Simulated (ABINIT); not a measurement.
# Quasiparticle gap of CaF2 (Fluorite) in ABINIT

Wanted: ground state, empty states, screening and self-energy for CaF2 (Fluorite).

Calculated with ABINIT 10.8.3; PBE and many-body steps on it, plane waves.

### Step 1. Set-up

The structure is cubic, space group Fm-3m (No. 225). The conventional cell has a = 5.462 Å, b = 5.462 Å, c = 5.462 Å, α = 90.00°, β = 90.00°, γ = 90.00°. Ca has 8 F at 2.37 Å nearest. Nearest to F lie 4 Ca at 2.37 Å. Farther neighbours and most contacts between anions are not listed.

The cell and positions come from the Crystallography Open Database and are kept as given unless a step says otherwise.

### Step 2. Ground state

This step: ABINIT 10.8.3; DFT, PBE, plane waves, norm-conserving pseudopotentials.

The ground-state density comes first.

Input file run.abi:

```
acell 3*1.0 Angstrom
rprim 
  -0.000000000000 2.731000000000 2.731000000000
  2.731000000000 0.000000000000 2.731000000000
  2.731000000000 2.731000000000 -0.000000000000
ntypat 2
znucl 20 9
natom 3
typat 1 2 2
xred 
  0.000000000000 0.000000000000 0.000000000000
  0.250000000000 0.250000000000 0.250000000000
  0.750000000000 0.750000000000 0.750000000000
pp_dirpath "pseudos"
pseudos "Ca.upf, F.upf"
ecut 36
ngkpt 6 6 6
nshiftk 1
shiftk 0 0 0
kptopt 1
chksymbreak 0
nband 17
occopt 1
tolvrs 1e-10
nstep 60
prtwf 0
optforces 0
optstress 0
indata_prefix "in"
outdata_prefix "out"
tmpdata_prefix "tmp"
```

Command:

```console
OMP_NUM_THREADS=1 mpirun -n 4 abinit run.abi > log
```

Numbers of over 12 decimals in the logs are rounded to 6 here.

The program printed:

```text
.Version 10.8.3 of ABINIT. v10.8.2 released Aug 2026.

 Symmetries : space group Fm -3 m (#225); Bravais cF (face-center cubic)
================================================================================
 Values of the parameters that define the memory need of the present run
     intxc =       0    ionmov =       0      iscf =       7    lmnmax =       6
     lnmax =       6     mgfft =      40  mpssoang =       3    mqgrid =    3001
     natom =       3  nloc_mem =       1    nspden =       1   nspinor =       1
    nsppol =       1      nsym =      48    n1xccc =    2501    ntypat =       2
    occopt =       1   xclevel =       2
-    mband =          17        mffmem =           1         mkmem =           4
       mpw =        2858          nfft =       64000          nkpt =          16
================================================================================
  Rough estimation (10% accuracy) of disk space for files :
================================================================================

--------------------------------------------------------------------------------
------------- Echo of variables that govern the present computation ------------
--------------------------------------------------------------------------------
 -outvars: echo values of preprocessed input variables --------
            acell      1.8897261259E+00  1.8897261259E+00  1.8897261259E+00 Bohr

      chksymbreak           0
             ecut      3.60000000E+01 Hartree
-          fftalg         312

              ixc     -101130
              kpt      0.00000000E+00  0.00000000E+00  0.00000000E+00
                       1.66666667E-01  0.00000000E+00  0.00000000E+00
                       3.33333333E-01  0.00000000E+00  0.00000000E+00
                       5.00000000E-01  0.00000000E+00  0.00000000E+00
                       1.66666667E-01  1.66666667E-01  0.00000000E+00
                       3.33333333E-01  1.66666667E-01  0.00000000E+00
                       5.00000000E-01  1.66666667E-01  0.00000000E+00
                      -3.33333333E-01  1.66666667E-01  0.00000000E+00
                      -1.66666667E-01  1.66666667E-01  0.00000000E+00
   [... 5 further rows ...]
                      -3.33333333E-01  3.33333333E-01  1.66666667E-01
                      -3.33333333E-01  5.00000000E-01  1.66666667E-01
         kptrlatt        6    0    0      0    6    0      0    0    6
          kptrlen      4.37911969E+01
P           mkmem           4
            natom           3
            nband          17
            ngfft          40      40      40
             nkpt          16
            nstep          60
             nsym          48
           ntypat           2
              occ      2.000000  2.000000  2.000000  2.000000  2.000000  2.000000
                       2.000000  2.000000  2.000000  2.000000  2.000000  2.000000
                       0.000000  0.000000  0.000000  0.000000  0.000000
        optforces           0
        optstress           0
            prtwf           0
            rprim     -0.0000000000E+00  2.7310000000E+00  2.7310000000E+00
[...]
spgroup         225

           tolvrs      1.00000000E-10

             xred      0.0000000000E+00  0.0000000000E+00  0.0000000000E+00
[...]
znucl       20.00000    9.00000

================================================================================

 chkinp: Checking input parameters for consistency.

================================================================================
== DATASET  1 ==================================================================
-   mpi_nproc: 4, omp_nthreads: 1 (-1 if OMP is not activated)

--- !DatasetInfo
iteration_state: {dtset: 1, }
dimensions: {natom: 3, nkpt: 16, mband: 17, nsppol: 1, nspinor: 1, nspden: 1, mpw: 2858, }
cutoff_energies: {ecut:  36.0, pawecutdg:  -1.0, }
electrons: {nelect:   2.40000000E+01, charge:   0.00000000E+00, occopt:   1.00000000E+00, tsmear:   1.00000000E-02, }

 Real(R)+Recip(G) space primitive vectors, cartesian coordinates (Bohr,Bohr^-1):
 R(1)=  0.0000000  5.1608420  5.1608420  G(1)= -0.0968834  0.0968834  0.0968834
 R(2)=  5.1608420  0.0000000  5.1608420  G(2)=  0.0968834 -0.0968834  0.0968834
 R(3)=  5.1608420  5.1608420  0.0000000  G(3)=  0.0968834  0.0968834 -0.0968834
 Unit cell volume ucvol=  2.7491073E+02 bohr^3
 Angles (23,13,12)=  6.00000000E+01  6.00000000E+01  6.00000000E+01 degrees

 getcut: wavevector=  0.0000  0.0000  0.0000  ngfft=  40  40  40
         ecut(hartree)=     36.000   => boxcut(ratio)=   2.02912

--- Pseudopotential description ------------------------------------------------
- Ca Generated using ONCVPSP code by D. R. Hamann
- 20.00000  10.00000  171031                  znucl, zion, pspdat
12 -101130 2 -1 1766                          pspcod,pspxc,lmax,lloc,mmax
     nproj     2     2     2
  pspatm : epsatm=   12.33471919
         --- l  ekb(1:nproj) -->
[...]
pspatm: atomic psp has been read  and splines computed

- F Generated using ONCVPSP code by D. R. Hamann
-  9.00000   7.00000  171031                  znucl, zion, pspdat
12 -101130 2 -1 832                           pspcod,pspxc,lmax,lloc,mmax
     nproj     2     2     1
  pspatm : epsatm=    4.87625608
         --- l  ekb(1:nproj) -->
[...]
2   -2.441503
 pspatm: atomic psp has been read  and splines computed

   5.30093553E+02                                ecore*ucvol(ha*bohr**3)
--------------------------------------------------------------------------------

_setup2: Arith. and geom. avg. npw (full set) are    2834.199    2834.169

================================================================================

--- !BeginCycle
iteration_state: {dtset: 1, }
solver: {iscf: 7, nstep: 60, nline: 4, wfoptalg: 0, }
tolerances: {tolvrs: 1.00E-10, }

     iter   Etot(hartree)      deltaE(h)  residm     vres2
 ETOT  1  -88.154865761031    -8.815E+01 8.809E-02 2.741E+02
 ETOT  2  -88.178871974641    -2.401E-02 5.204E-02 3.053E+02
 ETOT  3  -88.283308138808    -1.044E-01 4.889E-03 5.949E+00
 ETOT  4  -88.284721903224    -1.414E-03 2.727E-03 1.712E-01
 ETOT  5  -88.284735409524    -1.351E-05 2.334E-03 1.300E-02
 ETOT  6  -88.284736052255    -6.427E-07 5.783E-03 3.836E-04
 ETOT  7  -88.284736062088    -9.832E-09 1.897E-03 4.369E-06
 ETOT  8  -88.284736063206    -1.119E-09 3.032E-03 6.264E-08
 ETOT  9  -88.284736063219    -1.276E-11 6.302E-04 3.478E-09
 ETOT 10  -88.284736063216     3.212E-12 8.414E-04 4.482E-11

 At SCF step   10       vres2   =  4.48E-11 < tolvrs=  1.00E-10 =>converged.

--- !ResultsGS
iteration_state: {dtset: 1, }
comment   : Summary of ground state results
lattice_vectors:
- [ -0.0000000,   5.1608420,   5.1608420, ]
- [  5.1608420,   0.0000000,   5.1608420, ]
- [  5.1608420,   5.1608420,  -0.0000000, ]
lattice_lengths: [   7.29853,    7.29853,    7.29853, ]
lattice_angles: [ 60.000,  60.000,  60.000, ] # degrees, (23, 13, 12)
lattice_volume:   2.7491073E+02
convergence: {deltae:  3.212E-12, res2:  4.482E-11, residm:  8.414E-04, diffor:  0.000E+00, }
etotal    :  -8.82847361E+01
entropy   :   0.00000000E+00
fermie    :   4.44485800E-02
cartesian_stress_tensor: null
pressure_GPa: null
xred      :
- [  0.0000E+00,   0.0000E+00,   0.0000E+00, Ca]
- [  2.5000E-01,   2.5000E-01,   2.5000E-01,  F]
- [  7.5000E-01,   7.5000E-01,   7.5000E-01,  F]
cartesian_forces: null
force_length_stats: {min: null, max: null, mean: null, }

 Integrated electronic density in atomic spheres:
 ------------------------------------------------
 Atom  Sphere_radius  Integrated_density
[...]
2        2.00000          7.07180361
    3        2.00000          7.07180361
================================================================================

 ----iterations are completed or convergence reached----

 Mean square residual over all n,k,spin=   73.289E-07; max=  84.140E-05
 reduced coordinates (array xred) for    3 atoms
       0.000000000000      0.000000000000      0.000000000000
       0.250000000000      0.250000000000      0.250000000000
       0.750000000000      0.750000000000      0.750000000000
 rms dE/dt=  0.0000E+00; max dE/dt=  0.0000E+00; dE/dt below (all hartree)
    1       0.000000000000      0.000000000000      0.000000000000
    2       0.000000000000      0.000000000000      0.000000000000
    3       0.000000000000      0.000000000000      0.000000000000

 cartesian coordinates (angstrom) at end:
    1      0.000000     0.000000     0.000000
    2      1.365500     1.365500     1.365500
    3      4.096500     4.096500     4.096500
 length scales=  1.889726125908  1.889726125908  1.889726125908 bohr
              =  1.000000000000  1.000000000000  1.000000000000 angstroms
 prteigrs : about to open file out_EIG
 Fermi (or HOMO) energy (hartree) =   0.04445   Average Vxc (hartree)=  -0.35627
 Eigenvalues (hartree) for nkpt=  16  k points:
 kpt#   1, nband= 17, wtk=  0.00463, kpt=  0.0000  0.0000  0.0000 (reduced coord)
  -1.27968   -0.68522   -0.65691   -0.57890   -0.57890   -0.57890   -0.03237   -0.03237
  -0.03237    0.03516    0.03516    0.03516    0.31390    0.38217    0.38217    0.45720
   0.45720
 prteigrs : prtvol=0 or 1, do not print more k-points.

--- !EnergyTerms
iteration_state     : {dtset: 1, }
comment             : Components of total free energy in Hartree
kinetic             :  4.57674087367182E+01
hartree             :  2.24567023832731E+01
xc                  : -1.85392509793916E+01
Ewald energy        : -6.00259886384456E+01
psp_core            :  1.92823882838467E+00
local_psp           : -7.79686075591100E+01
non_local_psp       : -1.90323883464443E+00
total_energy        : -8.82847360632157E+01
total_energy_eV     : -2.40235005264065E+03
band_energy         : -8.70401713979713E+00

== END DATASET(S) ==============================================================
================================================================================

 -outvars: echo values of variables after computation  --------
           etotal     -8.8284736063E+01
            nband          17
             nkpt          16
          spgroup         225
 [... the other variables as echoed above ...]

 Calculation completed.
```

Wall time 11 s (4 MPI ranks of Intel Xeon 6975P-C (Granite Rapids), shared host); peak memory 0.32 GiB; 38 s of CPU time.

Numbers from this step:

```yaml
total_energy: -2402.3501 eV
gap: 7.332 eV
k_of_the_valence_top: 0.5, 0.5, 0
k_of_the_conduction_bottom: 0, 0, 0
least_direct_gap: 7.585 eV
```

The gap is indirect, with the least direct gap 0.25 eV higher.

### Step 3. Bands along the symmetry lines

The cheap functional maps the bands first; the places of the edges decide which points the dearer methods must see.

Input file run.abi:

```
acell 3*1.0 Angstrom
rprim 
  -0.000000000000 2.731000000000 2.731000000000
  2.731000000000 0.000000000000 2.731000000000
  2.731000000000 2.731000000000 -0.000000000000
ntypat 2
znucl 20 9
natom 3
typat 1 2 2
xred 
  0.000000000000 0.000000000000 0.000000000000
  0.250000000000 0.250000000000 0.250000000000
  0.750000000000 0.750000000000 0.750000000000
pp_dirpath "pseudos"
pseudos "Ca.upf, F.upf"
ecut 36
iscf -2
irdden 1
kptopt 0
nkpt 50
kpt 
  0.00000000 0.00000000 0.00000000
  0.06250000 0.00000000 0.06250000
  0.12500000 0.00000000 0.12500000
  0.18750000 0.00000000 0.18750000
  0.25000000 0.00000000 0.25000000
  0.31250000 0.00000000 0.31250000
  0.37500000 0.00000000 0.37500000
  0.43750000 0.00000000 0.43750000
  0.50000000 0.00000000 0.50000000
  0.51562500 0.03125000 0.51562500
  0.53125000 0.06250000 0.53125000
  0.54687500 0.09375000 0.54687500
  0.56250000 0.12500000 0.56250000
  0.57812500 0.15625000 0.57812500
  0.59375000 0.18750000 0.59375000
  0.60937500 0.21875000 0.60937500
  0.62500000 0.25000000 0.62500000
  0.37500000 0.37500000 0.75000000
  0.32812500 0.32812500 0.65625000
  0.28125000 0.28125000 0.56250000
  0.23437500 0.23437500 0.46875000
  0.18750000 0.18750000 0.37500000
  0.14062500 0.14062500 0.28125000
  0.09375000 0.09375000 0.18750000
  0.04687500 0.04687500 0.09375000
  0.00000000 0.00000000 0.00000000
  0.06250000 0.06250000 0.06250000
  0.12500000 0.12500000 0.12500000
  0.18750000 0.18750000 0.18750000
  0.25000000 0.25000000 0.25000000
  0.31250000 0.31250000 0.31250000
  0.37500000 0.37500000 0.37500000
  0.43750000 0.43750000 0.43750000
  0.50000000 0.50000000 0.50000000
  0.50000000 0.46875000 0.53125000
  0.50000000 0.43750000 0.56250000
  0.50000000 0.40625000 0.59375000
  0.50000000 0.37500000 0.62500000
  0.50000000 0.34375000 0.65625000
  0.50000000 0.31250000 0.68750000
  0.50000000 0.28125000 0.71875000
  0.50000000 0.25000000 0.75000000
  0.50000000 0.21875000 0.71875000
  0.50000000 0.18750000 0.68750000
  0.50000000 0.15625000 0.65625000
  0.50000000 0.12500000 0.62500000
  0.50000000 0.09375000 0.59375000
  0.50000000 0.06250000 0.56250000
  0.50000000 0.03125000 0.53125000
  0.50000000 0.00000000 0.50000000
istwfk *1
nband 19
nbdbuf 2
tolwfr 1e-08
nstep 40
prtwf 0
prtvol 0
indata_prefix "in"
outdata_prefix "out"
tmpdata_prefix "tmp"
```

The program printed:

```text
.Version 10.8.3 of ABINIT. v10.8.2 released Aug 2026.

 Symmetries : space group Fm -3 m (#225); Bravais cF (face-center cubic)
[... echo of the input left out ...]
== DATASET  1 ==================================================================
-   mpi_nproc: 4, omp_nthreads: 1 (-1 if OMP is not activated)

--- !DatasetInfo
iteration_state: {dtset: 1, }
dimensions: {natom: 3, nkpt: 50, mband: 19, nsppol: 1, nspinor: 1, nspden: 1, mpw: 2874, }
cutoff_energies: {ecut:  36.0, pawecutdg:  -1.0, }
electrons: {nelect:   2.40000000E+01, charge:   0.00000000E+00, occopt:   1.00000000E+00, tsmear:   1.00000000E-02, }

 Real(R)+Recip(G) space primitive vectors, cartesian coordinates (Bohr,Bohr^-1):
 R(1)=  0.0000000  5.1608420  5.1608420  G(1)= -0.0968834  0.0968834  0.0968834
 R(2)=  5.1608420  0.0000000  5.1608420  G(2)=  0.0968834 -0.0968834  0.0968834
 R(3)=  5.1608420  5.1608420  0.0000000  G(3)=  0.0968834  0.0968834 -0.0968834
 Unit cell volume ucvol=  2.7491073E+02 bohr^3
 Angles (23,13,12)=  6.00000000E+01  6.00000000E+01  6.00000000E+01 degrees

 getcut: wavevector=  0.0000  0.0000  0.0000  ngfft=  40  40  40
         ecut(hartree)=     36.000   => boxcut(ratio)=   2.02912

--- Pseudopotential description ------------------------------------------------
- Ca Generated using ONCVPSP code by D. R. Hamann
- 20.00000  10.00000  171031                  znucl, zion, pspdat
12 -101130 2 -1 1766                          pspcod,pspxc,lmax,lloc,mmax
     nproj     2     2     2
  pspatm : epsatm=   12.33471919
         --- l  ekb(1:nproj) -->
             0   10.063789    0.972391
             1    3.049878    0.471799
             2   -3.406671   -1.078890
 pspatm: atomic psp has been read  and splines computed

- F Generated using ONCVPSP code by D. R. Hamann
-  9.00000   7.00000  171031                  znucl, zion, pspdat
12 -101130 2 -1 832                           pspcod,pspxc,lmax,lloc,mmax
     nproj     2     2     1
  pspatm : epsatm=    4.87625608
         --- l  ekb(1:nproj) -->
[...]
2   -2.441503
 pspatm: atomic psp has been read  and splines computed

--------------------------------------------------------------------------------

================================================================================
 prteigrs : about to open file out_EIG
 Non-SCF case, kpt    1 (  0.00000  0.00000  0.00000), residuals and eigenvalues=
  1.90E-09  6.74E-09  7.42E-09  1.22E-09  2.24E-09  4.17E-09  2.64E-09  3.02E-09
  2.39E-09  3.12E-09  6.04E-09  6.53E-09  9.95E-10  5.94E-09  8.03E-09  9.79E-09
[...]
-1.2797E+00 -6.8522E-01 -6.5691E-01 -5.7890E-01 -5.7890E-01 -5.7890E-01
 -3.2367E-02 -3.2367E-02 -3.2367E-02  3.5160E-02  3.5160E-02  3.5160E-02
  3.1390E-01  3.8217E-01  3.8217E-01  4.5720E-01  4.5720E-01  4.5720E-01
  6.6866E-01
 Non-SCF case, kpt    2 (  0.06250  0.00000  0.06250), residuals and eigenvalues=
  7.73E-09  6.58E-09  4.58E-09  1.60E-09  7.62E-09  2.50E-09  1.93E-09  3.07E-09
[...]
6.6486E-01
 Non-SCF case, kpt    3 (  0.12500  0.00000  0.12500), residuals and eigenvalues=
[...]
6.5618E-01
[...]
Non-SCF case, kpt   49 (  0.50000  0.03125  0.53125), residuals and eigenvalues=
[...]
5.8984E-01
 Non-SCF case, kpt   50 (  0.50000  0.00000  0.50000), residuals and eigenvalues=
[...]
-5.4144E-02 -1.5724E-02 -1.5724E-02  3.1282E-02  3.1282E-02  4.4449E-02
  3.4376E-01  3.9508E-01  4.1553E-01  4.4421E-01  4.4421E-01  5.3467E-01
  5.9030E-01

--- !ResultsGS
iteration_state: {dtset: 1, }
comment   : Summary of ground state results
lattice_vectors:
- [ -0.0000000,   5.1608420,   5.1608420, ]
- [  5.1608420,   0.0000000,   5.1608420, ]
- [  5.1608420,   5.1608420,  -0.0000000, ]
lattice_lengths: [   7.29853,    7.29853,    7.29853, ]
lattice_angles: [ 60.000,  60.000,  60.000, ] # degrees, (23, 13, 12)
lattice_volume:   2.7491073E+02
convergence: {deltae:  0.000E+00, res2:  0.000E+00, residm:  9.965E-09, diffor:  0.000E+00, }
etotal    :  -8.82847361E+01
entropy   :   0.00000000E+00
fermie    :   4.44485800E-02
cartesian_stress_tensor: null
pressure_GPa: null
xred      :
- [  0.0000E+00,   0.0000E+00,   0.0000E+00, Ca]
- [  2.5000E-01,   2.5000E-01,   2.5000E-01,  F]
- [  7.5000E-01,   7.5000E-01,   7.5000E-01,  F]
cartesian_forces: null
force_length_stats: {min: null, max: null, mean: null, }

 Integrated electronic density in atomic spheres:
 ------------------------------------------------
 Atom  Sphere_radius  Integrated_density
[...]
================================================================================

 ----iterations are completed or convergence reached----

 Mean square residual over all n,k,spin=   51.124E-10; max=  99.648E-10
 reduced coordinates (array xred) for    3 atoms
[...]
cartesian coordinates (angstrom) at end:
    1      0.000000     0.000000     0.000000
    2      1.365500     1.365500     1.365500
    3      4.096500     4.096500     4.096500
 length scales=  1.889726125908  1.889726125908  1.889726125908 bohr
              =  1.000000000000  1.000000000000  1.000000000000 angstroms
 prteigrs : about to open file out_EIG
 Eigenvalues (hartree) for nkpt=  50  k points:
 kpt#   1, nband= 19, wtk=  1.00000, kpt=  0.0000  0.0000  0.0000 (reduced coord)
[...]
kpt#   2, nband= 19, wtk=  1.00000, kpt=  0.0625  0.0000  0.0625 (reduced coord)
[...]
kpt#   3, nband= 19, wtk=  1.00000, kpt=  0.1250  0.0000  0.1250 (reduced coord)
[...]
kpt#  49, nband= 19, wtk=  1.00000, kpt=  0.5000  0.0313  0.5313 (reduced coord)
[...]
0.44424    0.53686    0.58984
 kpt#  50, nband= 19, wtk=  1.00000, kpt=  0.5000  0.0000  0.5000 (reduced coord)
  -1.27807   -0.69775   -0.66805   -0.58268   -0.58268   -0.55409   -0.05414   -0.01572
  -0.01572    0.03128    0.03128    0.04445    0.34376    0.39508    0.41553    0.44421
   0.44421    0.53467    0.59030

== END DATASET(S) ==============================================================
================================================================================

 -outvars: echo values of variables after computation  --------
            nband          19
             nkpt          50
          spgroup         225
 [... the other variables as echoed above ...]

 Calculation completed.
```

Elapsed: 13 s, on 4 MPI ranks; peak memory 0.31 GiB; 45 s of CPU time.

This step gave:

```
gap                        : 7.332 eV
k of the valence top       : 0.5, 0, 0.5
k of the conduction bottom : 0, 0, 0
least direct gap           : 7.585 eV
```

The gap is 7.332 eV, as in the run before at this level.

The electronic bands at the labelled points (eV, zero at the top of the highest filled band):

```csv
point,band 9,band 10,band 11,band 12,band 13,band 14,band 15,band 16
Γ,-2.09,-0.25,-0.25,-0.25,7.33,9.19,9.19,11.23
halfway,-1.60,-1.13,-0.25,-0.25,8.63,9.51,9.61,10.51
X,-1.64,-0.36,-0.36,0.00,8.14,9.54,10.10,10.88
halfway,-1.60,-0.43,-0.38,-0.02,8.22,9.59,10.02,10.67
U,-1.49,-0.64,-0.44,-0.10,8.40,9.73,9.83,10.36
jump to K,-1.49,-0.64,-0.44,-0.10,8.40,9.73,9.83,10.36
halfway,-1.33,-1.17,-0.80,-0.22,8.82,9.29,9.58,10.57
Γ,-2.09,-0.25,-0.25,-0.25,7.33,9.19,9.19,11.23
halfway,-1.67,-0.81,-0.50,-0.50,8.63,9.30,9.30,10.85
L,-1.28,-1.23,-0.83,-0.83,9.40,9.40,9.77,10.77
halfway,-1.26,-0.96,-0.49,-0.42,8.75,9.58,9.88,10.33
W,-1.03,-1.03,-0.27,-0.09,8.47,9.76,9.95,9.95
halfway,-1.47,-0.56,-0.32,-0.04,8.29,9.64,9.95,10.48
X,-1.64,-0.36,-0.36,0.00,8.14,9.54,10.10,10.88
```

[end of part 1 of 2]

[Paths, hosts, dates, memory and timing lines, banners, echoed tables and standing remarks are left out of the program output.]

[Logs are printed without paths, hosts, clocks, repeated set-up lines and the standing remarks that a program may print on its own settings, such as how far it seeks lower states.]

[Runs of the session that timed out or met a known fault of the program may be left out.]

[Hosts, paths, dates, database ids (printed as entryN), source tags and the programs' standing remarks are cut or masked in the printed files.]

[G0W0 gaps are taken among the corrected bands and points alone; a level outside them can change the order at an edge.]

[Where the unnamed code stands beside ABINIT at settings called matched, ABINIT's density can come from a denser mesh and the files from another edition; pairs whose starting gaps differed by over 0.03 eV were left out, so agreement reads better than it is.]
